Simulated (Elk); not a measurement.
# Electronic structure of magnetic EuGe3Rh

Wanted: the exchange-split electronic structure of EuGe3Rh.

Method: PBE; all-electron APW+lo, Dirac cores, scalar-relativistic bands, in Elk 11.2.3 (patched build).

### Step 1. The structure

The structure is tetragonal, space group I4mm (No. 107). Conventional cell: a = 4.410 Å, b = 4.410 Å, c = 10.070 Å, α = 90.00°, β = 90.00°, γ = 90.00°. Eu has 12 Ge at 3.23 to 3.41 Å and 5 Rh at 3.48 to 3.49 Å nearest. Ge has 2 Rh at 2.44 Å and 6 Ge at 2.72 to 3.12 Å and 4 Eu at 3.29 to 3.41 Å nearest. Ge has 1 Rh at 2.39 Å and 4 Ge at 2.72 Å and 4 Eu at 3.23 Å nearest. Rh has 5 Ge at 2.39 to 2.44 Å and 5 Eu at 3.48 to 3.49 Å nearest. Farther neighbours are not listed.

As a file:

```cif
data_structure
_symmetry_space_group_name_H-M 'P 1'
_symmetry_Int_Tables_number 1
_cell_length_a 5.9224
_cell_length_b 5.9224
_cell_length_c 5.9224
_cell_angle_alpha 136.285
_cell_angle_beta 136.285
_cell_angle_gamma 63.541
_cell_volume 97.91
loop_
_atom_site_label
_atom_site_type_symbol
_atom_site_fract_x
_atom_site_fract_y
_atom_site_fract_z
_atom_site_occupancy
Eu1 Eu 0.00196 0.00196 0.00000 1
Ge2 Ge 0.24427 0.74427 0.50000 1
Ge3 Ge 0.74427 0.24427 0.50000 1
Ge4 Ge 0.58654 0.58654 0.00000 1
Rh5 Rh 0.34877 0.34877 0.00000 1
```

The cell comes from a database of computed structures and need not be the stable phase.

### Step 2. The magnetic state

Bands and densities of states are read from a converged potential, so the magnetic state comes first.

This is the lowest of the starts that converged (ferro +).

Moments are seeded by fields in the spheres (the last three columns under atoms), set against the wanted direction and reduced each loop.

elk.in reads:

```
tasks
  0
  33
  73

xctype
  20

reducebf
  0.6

epsengy
  1e-05

maxscl
  100

rgkmax
  7.0

nempty
  8

swidth
  0.003

lmaxi
  3

spinpol
  .true.

sppath
  './'

avec
  -4.16668920084 4.16668920084 9.51477464687
  4.16668920084 -4.16668920084 9.51477464687
  4.16668920084 4.16668920084 -9.51477464687

atoms
  3
  'Eu.in'
  1
  0.0019568300 0.0019568300 0.0000000000   0.000000 0.000000 -0.375000
  'Ge.in'
  3
  0.2442686700 0.7442686700 0.5000000000   0.000000 0.000000 0.000000
  0.7442686700 0.2442686700 0.5000000000   0.000000 0.000000 0.000000
  0.5865391400 0.5865391400 0.0000000000   0.000000 0.000000 0.000000
  'Rh.in'
  1
  0.3487667000 0.3487667000 0.0000000000   0.000000 0.000000 0.000000

ngridk
  8 8 8

plot3d
  0 0 0
  1 0 0
  0 1 0
  0 0 1
  30 30 30
```

Command:

```console
> OMP_NUM_THREADS=4 elk
```

Numbers of over 12 decimals in the logs are rounded to 6 here.

What it wrote:

```text
Warning(init1): few empty states an atom for a second variation :    8.000000000
 they are its basis, with spin, DFT+U, afieldc (12 by default), in Hartree-Fock and RDMFT; 30 and more for pressures
Warning(gndstate): core states of species 2 leak from the muffin-tin :   0.1390623556E-02

--- INFO.OUT ---
┌─────────────────────────┐
│ Elk code version 11.2.3 │
└─────────────────────────┘

All units are atomic (Hartree, Bohr, etc.)

┌─────────────────────────────────────────────────┐
│ Ground-state run starting from atomic densities │
└─────────────────────────────────────────────────┘

Lattice vectors :
  -4.166689201       4.166689201       9.514774647
   4.166689201      -4.166689201       9.514774647
   4.166689201       4.166689201      -9.514774647

Species : 1 (Eu)
 parameters loaded from : Eu.in
 name : europium
 nuclear charge    :   -63.00000000
 electronic charge :    63.00000000
 atomic mass :    277013.4259
 muffin-tin radius :    2.800000000
 number of radial points in muffin-tin :   1393
 inner part over the whole radius :   0.9899008687E-02
 number on inner part of muffin-tin    :    997
 approximate nuclear radius :   0.9548609764E-04
 number of mesh points to nuclear radius :    510
 atomic positions (lattice), magnetic fields (Cartesian) :
  1 :   0.00000000  0.00000000  0.00000000    0.00000000  0.00000000 -0.37500000

Species : 2 (Ge)
 parameters loaded from : Ge.in
 name : germanium
 nuclear charge    :   -32.00000000
 electronic charge :    32.00000000
 atomic mass :    132414.6196
 muffin-tin radius :    2.147857136
 number of radial points in muffin-tin :    993
 inner part over the whole radius :   0.9917237696E-02
 number on inner part of muffin-tin    :    700
 approximate nuclear radius :   0.7637961215E-04
 number of mesh points to nuclear radius :    342
 atomic positions (lattice), magnetic fields (Cartesian) :
  1 :   0.24231184  0.74231184  0.50000000    0.00000000  0.00000000  0.00000000
  2 :   0.74231184  0.24231184  0.50000000    0.00000000  0.00000000  0.00000000
  3 :   0.58458231  0.58458231  0.00000000    0.00000000  0.00000000  0.00000000

Species : 3 (Rh)
 parameters loaded from : Rh.in
 name : rhodium
 nuclear charge    :   -45.00000000
 electronic charge :    45.00000000
 atomic mass :    187585.2511
 muffin-tin radius :    2.326845231
 number of radial points in muffin-tin :   1193
 inner part over the whole radius :   0.9985500747E-02
 number on inner part of muffin-tin    :    847
 approximate nuclear radius :   0.8524867730E-04
 number of mesh points to nuclear radius :    426
 atomic positions (lattice), magnetic fields (Cartesian) :
  1 :   0.34680987  0.34680987  0.00000000    0.00000000  0.00000000  0.00000000

Total number of atoms per unit cell :    5
Total muffin-tin volume :    269.2390608
 ratio of muffin-tin to unit cell volume :   0.4074716096

Spin treatment :
 spin-polarised
 global magnetic field (Cartesian) :    0.000000000       0.000000000       0.000000000
 collinear magnetisation in z-direction

Number of Bravais lattice symmetries :   16
Number of crystal symmetries         :    8
Crystal has no inversion symmetry
Complex Hermitian eigensolver will be used

k-point grid :      8     8     8
k-point offset :    0.000000000       0.000000000       0.000000000
k-point set is reduced with full crystal symmetry group
Total number of k-points :      100

Muffin-tin radius times maximum |G+k| :    7.000000000
 using average radius
Maximum |G+k| for APW functions       :    3.024955893
Maximum (1/2)|G+k|²                   :    4.575179077
Maximum |G| for potential and density :    12.00000000
Constant for pseudocharge density :    8
 order of it for each species :   15  15  15
 order of it for pair densities of each species (exact exchange by exxq0 0: 15) :   14   8  10
Radial integration step length :    1

G-vector grid sizes :     45    45    45
Number of G-vectors :    19253

Maximum angular momentum used for
 APW functions            :    8
 outer part of muffin-tin :    6
 inner part of muffin-tin :    3

Number of empty states         :     40
Total number of valence states :    158
Total number of core states    :    128

Third-order local-orbitals added for an l without core states : T
Total number of local-orbitals :    112

Exchange-correlation functional :     20     0     0
 Perdew-Burke-Ernzerhof, Phys. Rev. Lett. 77, 3865 (1996)
 gradient requirement :    1
 generalised gradient approximation (GGA)

Smearing type :    3
 Fermi-Dirac
Smearing width :   0.3000000000E-02
Effective electronic temperature (K) :    947.3250744

Mixing type :    3
 Broyden mixing, J. Phys. A: Math. Gen. 17, L317 (1984)

Kohn-Sham potential initialised from atomic data

┌──────────────────────────────┐
│ Self-consistent loop started │
└──────────────────────────────┘

┌─────────────────┐
│ Loop number : 1 │
└─────────────────┘

Energies :
 Fermi                       :     0.263620
 sum of occupied eigenvalues :     -13164.050513892
 electron kinetic            :      23166.036972919
 core electron kinetic       :      22412.727366489
 Coulomb                     :     -44480.966841881
 Coulomb potential           :     -35640.396461068
 nuclear-nuclear             :     -2438.1401689873
 electron-nuclear            :     -48499.435101589
 Hartree                     :      6456.6084286956
 Madelung                    :     -26660.768611347
 xc potential                :     -689.40449189039
 xc effective B-field        :    -0.194381
 external B-field            :      0.000000
 exchange                    :     -607.35195553367
 correlation                 :     -10.683775428029
 electron entropic           :    -0.12685784881690E-01
 total energy                :     -21932.978285709
 (external B-field energy excluded from total)

Density of states at Fermi energy :    473.6267603
 (states/Hartree/unit cell)

Estimated indirect band gap :   0.8179547721E-04
 from k-point 67 to k-point 23
Estimated direct band gap   :   0.3734759590E-03
 at k-point 19

Charges :
 core                        :    128.0000000
 valence                     :    76.00000000
 interstitial                :    11.36899093
 muffin-tins (core leakage)
  species : 1 (Eu)
   atom 1                    :    58.36077905     (  0.1941590721E-04)
  species : 2 (Ge)
   atom 1                    :    30.14808407     (  0.1432021317E-02)
   atom 2                    :    30.14808407     (  0.1432021317E-02)
   atom 3                    :    30.19982929     (  0.1430105170E-02)
  species : 3 (Rh)
   atom 1                    :    43.77423259     ( -0.1683981132E-06)
 total in muffin-tins        :    192.6310091
 total calculated charge     :    203.9954308
 total charge                :    204.0000000
 error                       :   0.4569174032E-02

Moments :
 interstitial                :   0.2330464773
 muffin-tins
  species : 1 (Eu)
   atom 1                    :    3.879637624
  species : 2 (Ge)
   atom 1                    :  -0.1741090937E-02
   atom 2                    :  -0.1741090937E-02
   atom 3                    :   0.2126642139E-02
  species : 3 (Rh)
   atom 1                    :   0.2873097557E-01
 total in muffin-tins        :    3.907013060
 total moment                :    4.140059537

[... earlier loops left out ...]

┌──────────────────┐
│ Loop number : 25 │
└──────────────────┘

Energies :
 Fermi                       :     0.300142
 sum of occupied eigenvalues :     -13149.910221432
 electron kinetic            :      23218.816077219
 core electron kinetic       :      22412.125599381
 Coulomb                     :     -44531.927650219
 Coulomb potential           :     -35557.638367114
 nuclear-nuclear             :     -2438.1401689873
 electron-nuclear            :     -48684.404741818
 Hartree                     :      6590.6172605868
 Madelung                    :     -26753.108466662
 xc potential                :     -810.50746460976
 xc effective B-field        :    -0.580467
 external B-field            :      0.000000
 exchange                    :     -611.29559195757
 correlation                 :     -10.701299569735
 electron entropic           :    -0.25709467662120E-02
 total energy                :     -21935.111035474
 (external B-field energy excluded from total)

Density of states at Fermi energy :    74.54369548
 (states/Hartree/unit cell)

Estimated indirect band gap :   0.6599127305E-03
 from k-point 4 to k-point 73
Estimated direct band gap   :   0.3701037775E-02
 at k-point 34

Charges :
 core                        :    128.0000000
 valence                     :    76.00000000
 interstitial                :    9.761402456
 muffin-tins (core leakage)
  species : 1 (Eu)
   atom 1                    :    61.09191693     (  0.1760208758E-04)
  species : 2 (Ge)
   atom 1                    :    29.90733923     (  0.1388723969E-02)
   atom 2                    :    29.90733923     (  0.1388723969E-02)
   atom 3                    :    29.92198072     (  0.1390623556E-02)
  species : 3 (Rh)
   atom 1                    :    43.41002144     ( -0.1748387284E-06)
 total in muffin-tins        :    194.2385975
 total calculated charge     :    203.9955417
 total charge                :    204.0000000
 error                       :   0.4458330132E-02

Moments :
 interstitial                :   0.1325628805
 muffin-tins
  species : 1 (Eu)
   atom 1                    :    6.724784309
  species : 2 (Ge)
   atom 1                    :  -0.1455126936E-01
   atom 2                    :  -0.1455126936E-01
   atom 3                    :  -0.1371826708E-01
  species : 3 (Rh)
   atom 1                    :  -0.3621362200E-01
 total in muffin-tins        :    6.645749881
 total moment                :    6.778312762

┌──────────────────────────────┐
│ Self-consistent loop stopped │
└──────────────────────────────┘

Warning : core states of species 2 leak from the muffin-tin :   0.1390623556E-02

Wrote STATE.OUT
```

Run time: 27 min. Hardware: 4 threads of Arm Neoverse N1, shared host; peak memory 0.7 GiB.

Spin moment in the muffin-tin sphere by atom:

| atom | spin moment in the muffin-tin sphere (μB) |
| --- | --- |
| Eu1 | 6.72 |
| Ge2 | -0.01 |
| Ge3 | -0.01 |
| Ge4 | -0.01 |
| Rh5 | -0.04 |

Read from the output:

```yaml
density_of_states_at_the_fermi_level: 2.739 states/eV/cell
moment_between_the_spheres: 0.1326 μB
magnetization: 6.778 μB
final_state: ferromagnetic
```

### Step 3. Levels along a path and on the mesh

The potential is kept. Point names follow a standard table for this cell's lattice and can differ from other conventions. The density of states is interpolated from the levels on the mesh (so its value at the Fermi level can differ from the smeared one of the ground-state run), and the bands are solved anew along a path of special points.

Edit elk.in of step 2 so:

```diff
@@ -1,5 +1,5 @@
 tasks
-  0
-  33
-  73
+  10
+  20
+  15
 
@@ -44,3 +44,3 @@
   1
-  0.0019568300 0.0019568300 0.0000000000   0.000000 0.000000 -0.375000
+  0.0019568300 0.0019568300 0.0000000000   0.000000 0.000000 -0.000375
   'Ge.in'
@@ -57,7 +57,14 @@
 
-plot3d
-  0 0 0
-  1 0 0
-  0 1 0
-  0 0 1
-  30 30 30
+wplot
+  300 60 1
+  -0.35000 0.25000
+
+plot1d
+  7 84
+  0.00000000 0.00000000 0.00000000
+  0.00000000 0.00000000 0.50000000
+  0.25000000 0.25000000 0.25000000
+  0.00000000 0.50000000 0.00000000
+  0.00000000 0.00000000 0.00000000
+  0.50000000 0.50000000 -0.50000000
+  0.29794300 0.70205700 -0.29794300
```

Command:

```console
> OMP_NUM_THREADS=4 elk
```

What it wrote:

```text
┌─────────────────────────────────┐
│ Elk code version 11.2.3 started │
└─────────────────────────────────┘

Info(readinput): the functional depends on the density's gradient
 muffin-tin radial points multiplied by    2.00000
 (not where nrmtscf is given)

┌───────────────────┐
│ Current task : 10 │
└───────────────────┘
Info(checkmt): changed muffin-tin radius of species 2 (Ge) from   2.4000 to   2.1479
Info(checkmt): changed muffin-tin radius of species 3 (Rh) from   2.6000 to   2.3268

Info(findsymcrys): atomic basis shift (lattice) :
  0.9980431700      0.9980431700       0.000000000
See GEOMETRY.OUT for new atomic positions

Info(writedos):
 Total density of states written to TDOS.OUT

 Partial density of states written to PDOS_Sss_Aaaaa.OUT
 for all species and atoms

 Spin-quantisation axis :    0.000000000       0.000000000       1.000000000

 Eigenvalues of a random matrix symmetrised with the site
 symmetries in the Yₗₘ basis written to ELMIREP.OUT for all
 species and atoms. Degenerate eigenvalues correspond to
 irreducible representations of each site symmetry group

 Interstitial density of states written to IDOS.OUT

 Fermi energy is at zero in plots

 DOS units are states/Hartree/unit cell

┌───────────────────┐
│ Current task : 20 │
└───────────────────┘

Info(bandstr):
 Band structure plot written to BAND.OUT

 Fermi energy is at zero in plot

 Vertex location lines written to BANDLINES.OUT

┌───────────────────┐
│ Current task : 15 │
└───────────────────┘

Warning(init1): few empty states an atom for a second variation :    8.000000000
 they are its basis, with spin, DFT+U, afieldc (12 by default), in Hartree-Fock and RDMFT; 30 and more for pressures

Info(writelsj):
 muffin-tin L, S and J expectation values written to LSJ.OUT

┌──────────────────┐
│ Elk code stopped │
└──────────────────┘
```

Wall time 4.7 min (4 threads); peak memory 0.81 GiB.

Electronic bands along the path, in eV, zero at the Fermi level; # counts the bands kept:

```
          point    #15    #16    #17    #18   #19    #39    #40   #41
              Γ  -0.41  -0.37  -0.35   0.91  0.91  -1.15   0.66  0.66
        halfway  -0.40  -0.38  -0.37  -0.33  0.98  -1.25  -0.81  0.93
              X  -0.42  -0.41  -0.40  -0.37  2.55  -1.66  -1.31  2.66
0.43 of the way  -0.42  -0.41  -0.41  -0.36  2.24  -1.69  -1.32  2.37
              P  -0.41  -0.41  -0.41  -0.34  1.86  -1.79  -1.33  2.00
0.53 of the way  -0.40  -0.40  -0.36  -0.07  1.69  -1.11  -0.37  1.69
              N  -0.41  -0.38  -0.30   0.36  0.87  -0.75   0.08  0.73
        halfway  -0.39  -0.32  -0.31  -0.15  0.34  -1.15  -0.38  0.32
              Γ  -0.41  -0.37  -0.35   0.91  0.91  -1.15   0.66  0.66
0.54 of the way  -0.35  -0.35  -0.34   1.34  1.54  -0.88   1.53  1.59
              M  -0.31  -0.31  -0.17   1.61  1.61  -0.04   2.02  2.02
        halfway  -0.37  -0.33   0.45   1.03  1.94   0.53   1.06  2.07
              S  -0.40  -0.36  -0.32   0.36  1.24  -1.04   0.25  1.22
```

The density of states has structure finer than the step of the table below, so its rows give means over 0.5 eV, whole bins alone (the curve runs from -9.52 to 6.75 eV). Peaks (eV: height): up -0.38: 30.2; down -3.92: 3.59, -2.61: 3.13, 4.19: 15.0; Eu1 f up -0.38: 28.7; Eu1 f down 4.19: 13.6; Ge2 p up -4.41: 0.174, -3.97: 0.239, -3.59: 0.156, 6.20: 0.150.

Table of density of states by energy, zero at the Fermi level; means over each step; 7 of 8 lines; values in states/eV/cell:

| energy (eV) | up | down | Eu1 f up | Eu1 f down | Ge2 p up | Ge2 p down | Rh5 d up |
| --- | --- | --- | --- | --- | --- | --- | --- |
| -9.0 | 0.502 | 0.458 | 3.2e-4 | 2.3e-4 | 0.00438 | 0.00403 | 0.0148 |
| -8.5 | 0.872 | 0.890 | 7.4e-4 | 5.8e-4 | 0.00663 | 0.00662 | 0.0350 |
| -8.0 | 0.724 | 0.732 | 9.4e-4 | 7.0e-4 | 0.00830 | 0.00830 | 0.0317 |
| -7.5 | 0.890 | 0.874 | 0.00180 | 0.00126 | 0.00899 | 0.00886 | 0.0562 |
| -7.0 | 0.988 | 1.01 | 0.00282 | 0.00199 | 0.00883 | 0.00901 | 0.0794 |
| -6.5 | 0.0263 | 0.0387 | 9.2e-5 | 9.6e-5 | 2.0e-4 | 2.9e-4 | 0.00218 |
| -6.0 | 0 | 0 | 0 | 0 | 0 | 0 | 0 |
| -5.5 | 0.00136 | 2.9e-4 | 0 | 0 | 1.1e-4 | 2.3e-5 | 1.4e-4 |
| -5.0 | 0.362 | 0.271 | 9.0e-4 | 3.4e-4 | 0.0278 | 0.0213 | 0.0551 |
| -4.5 | 1.68 | 1.62 | 0.00441 | 0.00203 | 0.120 | 0.118 | 0.419 |
| -4.0 | 2.05 | 2.12 | 0.00676 | 0.00270 | 0.146 | 0.154 | 0.729 |
| -3.5 | 2.09 | 1.97 | 0.00735 | 0.00235 | 0.117 | 0.110 | 0.862 |
| -3.0 | 1.74 | 1.85 | 0.00811 | 0.00245 | 0.0692 | 0.0772 | 0.804 |
| -2.5 | 2.60 | 2.39 | 0.0199 | 0.00360 | 0.0543 | 0.0483 | 1.45 |
| -2.0 | 2.04 | 2.05 | 0.0329 | 0.00455 | 0.0641 | 0.0635 | 0.856 |
| -1.5 | 1.82 | 1.69 | 0.109 | 0.00587 | 0.0803 | 0.0803 | 0.568 |
| -1.0 | 2.07 | 1.61 | 0.439 | 0.00816 | 0.0829 | 0.0904 | 0.449 |
| -0.5 | 13.2 | 1.20 | 11.9 | 0.00783 | 0.0540 | 0.0685 | 0.291 |
| 0.0 | 1.84 | 0.828 | 1.02 | 0.00903 | 0.0371 | 0.0413 | 0.180 |
| 0.5 | 0.820 | 0.713 | 0.130 | 0.0106 | 0.0330 | 0.0407 | 0.138 |
| 1.0 | 0.864 | 0.801 | 0.0578 | 0.0157 | 0.0485 | 0.0527 | 0.155 |
| 1.5 | 0.811 | 0.524 | 0.0249 | 0.0130 | 0.0355 | 0.0322 | 0.112 |
| 2.0 | 1.77 | 1.49 | 0.0264 | 0.0380 | 0.0606 | 0.0619 | 0.276 |
| 2.5 | 1.44 | 1.23 | 0.0175 | 0.0506 | 0.0617 | 0.0530 | 0.190 |
| 3.0 | 2.03 | 2.23 | 0.0228 | 0.225 | 0.109 | 0.124 | 0.217 |
| 3.5 | 1.98 | 2.28 | 0.0187 | 0.621 | 0.115 | 0.120 | 0.134 |
| 4.0 | 1.87 | 7.77 | 0.0146 | 6.17 | 0.0934 | 0.0711 | 0.0910 |
| 4.5 | 1.78 | 7.14 | 0.0124 | 5.47 | 0.0871 | 0.104 | 0.0849 |
| 5.0 | 1.80 | 2.25 | 0.0125 | 0.553 | 0.107 | 0.0787 | 0.0837 |
| 5.5 | 1.57 | 1.97 | 0.0143 | 0.205 | 0.102 | 0.0863 | 0.0813 |
| 6.0 | 1.43 | 1.94 | 0.0123 | 0.125 | 0.103 | 0.105 | 0.0848 |

### Step 4. Results

```
state          : ferromagnetic
largest moment : 6.72 μB
```

What this shows: Right at the Fermi level (the table gives means over its steps) the density of states is 1.3 states/eV a cell for spin up and 0.81 for spin down. Within the window shown, the centres of the Eu1 f states of the two spins lie 4.6 eV apart, a rough measure of the splitting of the spins. The state is the lowest of the starts that converged; no opposed start was among them. These are Kohn–Sham levels without spin–orbit coupling. The f shell is half filled, so the spin-only picture is fair. Without a U the functional spreads the 4f electrons too much, so the state and its energies are unreliable.

[Logs and program files are shortened in this print: banners, set-up blocks, solver, clock and traceback lines can be left out without a mark of their own.]

[Logs are printed without paths, hosts, clocks, repeated set-up lines and the standing remarks that a program may print on its own settings, such as how far it seeks lower states.]

[Hosts, paths, dates, database ids (printed as entryN), source tags and the programs' standing remarks are cut or masked in the printed files.]

[Where a cell is said to come from a database of computed structures, the database is the Materials Project.]
